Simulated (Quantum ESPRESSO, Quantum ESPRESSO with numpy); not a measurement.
## What limits the mobility in KF (Carobbiite)

Aim: how strongly do carriers in KF (Carobbiite) couple to the lattice, and what mobility can be expected? The cell was relaxed beforehand at this level; its volume lies 4.0 % over that of the starting entry.

Main program and level: Quantum ESPRESSO 7.5; DFT PBE, scalar-relativistic, plane waves, PseudoDojo stringent norm-conserving pseudopotentials.

### Step 1. The starting structure

It takes space group Fm-3m (No. 225, cubic). Conventional cell: a = 5.415 Å, b = 5.415 Å, c = 5.415 Å, α = 90.00°, β = 90.00°, γ = 90.00°. Nearest to K lie 6 F at 2.71 Å. Nearest to F lie 6 K at 2.71 Å. Farther neighbours and most contacts between anions are not listed.

Structure file:

```cif
data_structure
_symmetry_space_group_name_H-M 'Fm-3m'
_symmetry_Int_Tables_number 225
_cell_length_a 5.4145
_cell_length_b 5.4145
_cell_length_c 5.4145
_cell_angle_alpha 90.000
_cell_angle_beta 90.000
_cell_angle_gamma 90.000
_cell_volume 158.74
loop_
_atom_site_label
_atom_site_type_symbol
_atom_site_symmetry_multiplicity
_atom_site_Wyckoff_symbol
_atom_site_fract_x
_atom_site_fract_y
_atom_site_fract_z
_atom_site_occupancy
K1 K 4 a 0.00000 0.00000 0.00000 1
F1 F 4 b 0.50000 0.00000 0.00000 1
```

### Step 2. Ground state

The self-consistent density of the unstrained cell, on which its band runs build.

File scf.in:

```
&control
   calculation = 'scf'
   prefix = 'x'
   outdir = './tmp'
   pseudo_dir = './pseudo'
   tprnfor = .true.
   tstress = .true.
/
&system
   ibrav = 0
   nat = 2
   ntyp = 2
   ecutwfc = 84.0
   occupations = 'fixed'
   nbnd = 10
/
&electrons
   conv_thr = 1.0d-12
   mixing_beta = 0.7
   electron_maxstep = 100
/
ATOMIC_SPECIES
 K      39.0983  K.upf
 F      18.9984  F.upf
CELL_PARAMETERS angstrom
     0.000000000    2.707274737    2.707274737
     2.707274737    0.000000000    2.707274737
     2.707274737    2.707274737    0.000000000
ATOMIC_POSITIONS crystal
 K      0.000000000   0.000000000   0.000000000
 F      0.500000000   0.500000000   0.500000000
K_POINTS automatic
 6 6 6 0 0 0
```

Started as:

```sh
OMP_NUM_THREADS=1 mpirun -n 4 pw.x -nk 4 -in scf.in > scf.out
```

What it wrote:

```text
Program PWSCF v.7.5

     This program is part of the open-source Quantum ESPRESSO suite
     for quantum simulation of materials; please cite
         "P. Giannozzi et al., J. Phys.:Condens. Matter 21 395502 (2009);
         "P. Giannozzi et al., J. Phys.:Condens. Matter 29 465901 (2017);
         "P. Giannozzi et al., J. Chem. Phys. 152 154105 (2020);
     in publications or presentations arising from this work. More details at

     Message from routine setup:
[...]
Total force =     0.000000     Total SCF correction =     0.000000

     Computing stress (Cartesian axis) and pressure

          total   stress  (Ry/bohr**3)                   (kbar)     P=        0.18
   0.00000120   0.00000000   0.00000000            0.18        0.00        0.00
   0.00000000   0.00000120   0.00000000            0.00        0.18        0.00
   0.00000000   0.00000000   0.00000120            0.00        0.00        0.18

     Writing all to output data dir ./tmp/x.save/ :
     XML data file, charge density, pseudopotentials, collected wavefunctions

   JOB DONE.
[key lines of the parts left out:]
!    total energy              =    -109.64947052 Ry
convergence has been achieved in  11 iterations
```

Run time: 4.9 s. Hardware: 4 MPI ranks of Arm Neoverse V1, shared host; peak memory 0.08 GiB.

Numbers from this step:

```
free energy                  : -1491.8570 eV
energy per atom              : -745.9285 eV
volume per atom              : 19.84 Å³
pressure                     : 0.018 GPa
gap on the ground-state mesh : 5.994 eV
```

At this level the gap is 5.99 eV on the k-mesh of the self-consistent run, which can miss the band edges.

### Step 3. Curvature at the band edges

Central differences along 13 directions give the curvature at each extremum. Two step lengths are used, which the caption names.

File bands.in:

```
&control
  verbosity = 'high'
   calculation = 'bands'
   prefix = 'x'
   outdir = './tmp'
   pseudo_dir = './pseudo'
/
&system
  nbnd = 16
   ibrav = 0
   nat = 2
   ntyp = 2
   ecutwfc = 84.0
   occupations = 'fixed'
/
&electrons
  diago_full_acc = .true.
  diago_thr_init = 1.0d-9
   conv_thr = 1.0d-12
   mixing_beta = 0.7
   electron_maxstep = 100
/
ATOMIC_SPECIES
 K      39.0983  K.upf
 F      18.9984  F.upf
CELL_PARAMETERS angstrom
     0.000000000    2.707274737    2.707274737
     2.707274737    0.000000000    2.707274737
     2.707274737    2.707274737    0.000000000
ATOMIC_POSITIONS crystal
 K      0.000000000   0.000000000   0.000000000
 F      0.500000000   0.500000000   0.500000000
K_POINTS crystal
 159
   0.000000000  0.000000000  0.000000000 1
   0.000000000  0.003447009  0.003447009 1
   0.003447009  0.000000000  0.003447009 1
   0.003447009  0.003447009  0.000000000 1
   0.002437404  0.002437404  0.004874807 1
  -0.002437404  0.002437404  0.000000000 1
   0.002437404  0.004874807  0.002437404 1
  -0.002437404  0.000000000  0.002437404 1
      [... 151 more points cut here ...]
```

Started as:

```sh
OMP_NUM_THREADS=1 mpirun -n 4 pw.x -nk 4 -in bands.in > bands.out
```

What it wrote:

```text
[banner, memory and clock lines left out]
Program PWSCF v.7.5

     Atomic positions and unit cell read from directory:
     ./tmp/x.save/

     Message from routine setup:
     using ibrav=0 with symmetry is DISCOURAGED, use correct ibrav instead

     G-vector sticks info

     bravais-lattice index     =            0
     lattice parameter (alat)  =       7.2351  a.u.
     unit-cell volume          =     267.8080 (a.u.)^3
     number of atoms/cell      =            2
     number of atomic types    =            2
     number of electrons       =        16.00
[...]
k = 0.0049 0.0000-0.0000 (  3479 PWs)   bands (ev):

   -24.9606 -17.3097  -8.2374  -8.2374  -8.2374   1.2683   1.2685   1.2685
[...]
k = 0.0000 0.0049-0.0000 (  3479 PWs)   bands (ev):

[...]
k =-0.0000 0.0000 0.0049 (  3479 PWs)   bands (ev):

[...]
[... levels at further points cut ...]
          k =-0.6790-0.0281-0.0281 (  3472 PWs)   bands (ev):

   -24.8650 -17.3196  -8.7211  -8.4229  -8.4205   1.0392   1.1972   1.2016
     9.4899  11.3673  12.7436  14.5712  15.0824  15.1490  16.6083  18.3079

     XML data file, pseudopotentials, collected wavefunctions
```

Wall time 40 s (4 MPI ranks); peak memory 0.09 GiB; 2.7 min of CPU time.

This step gave:

* gap: 5.994 eV
* least direct gap at the extrema: 5.994 eV

Principal masses from central differences at 0.008 and 0.03 1/Å; none where several bands meet, where no mass tensor could be fitted or where the gap at the point is too small for a parabola; 0.04 and 0.08 1/Å away from Γ, extrapolated to zero step, since the plane-wave count jumps with k. Band extrema:

```
      band  point  k1    k2    k3  valleys in the zone  degeneracy  E - E_VBM (eV)  direct gap there (eV)  m1 (m_e)  m2 (m_e)  m3 (m_e)  DOS mass of one valley (m_e)  conductivity mass (m_e)  non-parabolicity (1/eV)
conduction      Γ   0     0     0                    1           1           5.994                  5.994     0.552     0.552     0.552                         0.552                    0.552                        -
   valence      Γ   0     0     0                    1           3               0                  5.994         -         -         -                             -                        -                        -
   valence      X   0  -0.5  -0.5                    3           2         -0.0631                  8.257         -         -         -                             -                        -                        -
```

The refined gap is 5.994 eV, within a few meV of the value on the ground-state mesh. The valence top is threefold here, which spin–orbit coupling would split.

### Step 4. Deformation potentials

Levels of different cells share no zero. Differences between bands need none; single edges are taken against the potential at the nuclei and a deep semicore band.

This step: DFT PBE, scalar-relativistic, plane waves, PseudoDojo stringent norm-conserving pseudopotentials (Quantum ESPRESSO with numpy post-processing).

This step gave:

```yaml
bulk_modulus: 29.3 GPa
conduction_volume_potential: -1.767 eV, from the deepest semicore band
valence_volume_potential: 3.283 eV, from the deepest semicore band
c11: 59.4 GPa
c12: 14.2 GPa
c44: 13.7 GPa
shear_deformation_potential_b: -0.41 eV (Bir-Pikus, valence band at Γ)
shear_deformation_potential_d: -0.578 eV (Bir-Pikus, valence band at Γ)
effective_acoustic_potentials: 1.77, 3.43 eV, electrons and holes, as the scattering model takes them: the volume part, with a shear part where a uniaxial potential or b and d were obtained; below cubic symmetry the r.m.s. over the strain directions that were run, each counted once
volume_deformation_potential_of_the_gap: -5.05 eV, dE_gap/dlnV
pressure_coefficient_of_the_gap: 172.5 meV/GPa
```

Central differences at +-0.01; hydro per unit volume strain; trig: xy = yz = xz; mean over a degenerate set; potential at the nuclei: smooth potential under a Gaussian of 0.2 Å, mean over atoms; neither reference gives absolute potentials. Deformation, by row:

```
strain        band  point  kx (Å⁻¹)  ky (Å⁻¹)  kz (Å⁻¹)  dE/d(strain), from the electrostatic potential at the nuclei (eV)  the same from the deepest semicore band (eV)  lowest branch less the mean (eV)  highest branch less the mean (eV)
 hydro  conduction      Γ         0         0         0                                                              -3.15                                        -1.767                                 -                                  -
 hydro     valence      Γ         0         0         0                                                                1.9                                         3.283                                 0                                  0
    zz  conduction      Γ         0         0         0                                                             -3.145                                        -1.762                                 -                                  -
    zz     valence      Γ         0         0         0                                                              1.902                                         3.285                            -0.819                               0.41
  trig  conduction      Γ         0         0         0                                                             -0.006                                        -0.003                                 -                                  -
  trig     valence      Γ         0         0         0                                                              0.008                                         0.011                            -2.003                              1.002
```

One per cent more volume, by uniform scaling, moves the gap of 5.99 eV by -50 meV.

### Step 5. Zone-centre phonons and dielectric response

The response to fields and displacements at Γ gives ε∞, the Born charges and the optical modes.

This step: DFT PBE, scalar-relativistic, plane waves, PseudoDojo stringent norm-conserving pseudopotentials (Quantum ESPRESSO 7.5).

File ph.in:

```
phonons
&inputph
   prefix = 'x'
   outdir = './tmp'
   fildyn = 'g.dyn'
   tr2_ph = 1.0d-16
   epsil = .true.
/
0.000000000 0.000000000 0.000000000
```

scf.in is that of step 2.

Started as:

```sh
OMP_NUM_THREADS=1 mpirun -n 4 ph.x -nk 4 -in ph.in > ph.out
```

What it wrote:

```text
[banner, memory and clock lines left out]
Program PHONON v.7.5

     ./tmp/x.save/

     IMPORTANT: XC functional enforced from input :
     Exchange-correlation= PBE
                           (   1   4   3   4   0   0   0)
     Any further DFT definition will be discarded
     Please, verify this is what you really want

     G-vector sticks info

     Reading collected, re-writing distributed wavefunctions in ./tmp/

     Number and degeneracy of irreps per q-point
       N         xq(1)         xq(2)         xq(3)   N irreps
[...]
freq (    1) =      -0.116863 [THz] =      -3.898114 [cm-1]
     freq (    2) =      -0.116863 [THz] =      -3.898114 [cm-1]
     freq (    3) =      -0.116863 [THz] =      -3.898114 [cm-1]
     freq (    4) =       4.952224 [THz] =     165.188401 [cm-1]
     freq (    5) =       4.952224 [THz] =     165.188401 [cm-1]
     freq (    6) =       4.952224 [THz] =     165.188401 [cm-1]
 **************************************************************************

     Mode symmetry, O_h (m-3m)  point group:

     freq (   1-   3) =         -3.9  [cm-1]   --> T_1u G_15  G_4- I
     freq (   4-   6) =        165.2  [cm-1]   --> T_1u G_15  G_4- I
```

Wall time 74 s (4 MPI ranks); peak memory 0.39 GiB.

This step gave:

```yaml
gamma_frequencies: -3.9, -3.9, -3.9, 165.2, 165.2, 165.2 cm⁻¹ (negative: imaginary), no sum rule, no LO-TO term
gamma_symmetry: T_1u G_15 G_4- I, T_1u G_15 G_4- I, T_1u G_15 G_4- I, T_1u G_15 G_4- I, T_1u G_15 G_4- I, T_1u G_15 G_4- I
```

ε∞:

```
1.96 0.00 0.00
0.00 1.96 0.00
0.00 0.00 1.96
```

Born charge (rows field, columns displacement), before the sum rule (e), principal values of the symmetric part by kind of site:

```
atom  atoms with these values    low  middle   high   mean
  K1                        1   1.13    1.13   1.13   1.13
  F2                        1  -1.13   -1.13  -1.13  -1.13
```

In full for K1:

```
1.13 0.00 0.00
0.00 1.13 0.00
0.00 0.00 1.13
```

Normalised displacements of the dynamical-matrix file; no sum rule. The modes at Γ (shares of kinetic energy by element, %):

```
mode  frequency (cm⁻¹)          symmetry  K %  F %
   1              -3.9  T_1u G_15 G_4- I   67   33
   2              -3.9  T_1u G_15 G_4- I   67   33
   3              -3.9  T_1u G_15 G_4- I   67   33
   4             165.2  T_1u G_15 G_4- I   33   67
   5             165.2  T_1u G_15 G_4- I   33   67
   6             165.2  T_1u G_15 G_4- I   33   67
```

Displacements in mode 5 (165.2 cm⁻¹), the largest set to 1:
```
K1  -0.27  0.06 -0.49
F2   0.56 -0.11  1.00
```

The ε∞ is isotropic, 1.96. Mean Born charge (rows field, columns displacement), before the sum rule: K1 1.13, F2 -1.13 e.

### Step 6. Modes, infrared intensities and the static constant

The dynamical matrix is diagonalised with the sum rule, and the modes' dipoles give the ionic part of the static constant.

File dynmat.in:

```
&input
   fildyn = 'g.dyn'
   asr = 'simple'
   fileig = 'dynmat.eig'
   lperm = .true.
/
```

Started as:

```sh
dynmat.x -in dynmat.in > dynmat.out
```

What it wrote:

```text
[banner, memory and clock lines left out]
Program DYNMAT v.7.5

     Reading Dynamical Matrix from file g.dyn
     ...Force constants read
     ...epsilon and Z* read
     A direction for q was not specified:TO-LO splitting will be absent

     Polarizability (A^3 units)
     multiply by 0.758519 for Clausius-Mossotti correction
         3.016161    0.000000   -0.000000
         0.000000    3.016161   -0.000000
        -0.000000   -0.000000    3.016161

     IR activities are in (D/A)^2/amu units

# mode   [cm-1]    [THz]      IR
    1      0.00    0.0000    0.0000
    2      0.00    0.0000    0.0000
    3      0.00    0.0000    0.0000
    4    165.26    4.9543    2.3181
    5    165.26    4.9543    2.3181
    6    165.26    4.9543    2.3181

Electronic dielectric permittivity tensor (relative, adimensional)
[...]
... with zone-center polar mode contributions
[...]
-0.000000    6.516775    0.000000
         0.000000    0.000000    6.516775
```

Elapsed: 0.46 s, on 1 thread; peak memory 0.39 GiB.

This step gave:

```
frequencies : 0, 0, 0, 165.3, 165.3, 165.3 cm⁻¹
```

(Continued in part 2 of 2.)

[Launcher and loader lines and one remark on files are left out of these logs.]

[Logs are printed without paths, hosts, clocks, repeated set-up lines and the standing remarks that a program may print on its own settings, such as how far it seeks lower states.]

[Hosts, paths, dates, database ids (printed as entryN), source tags and the programs' standing remarks are cut or masked in the printed files.]
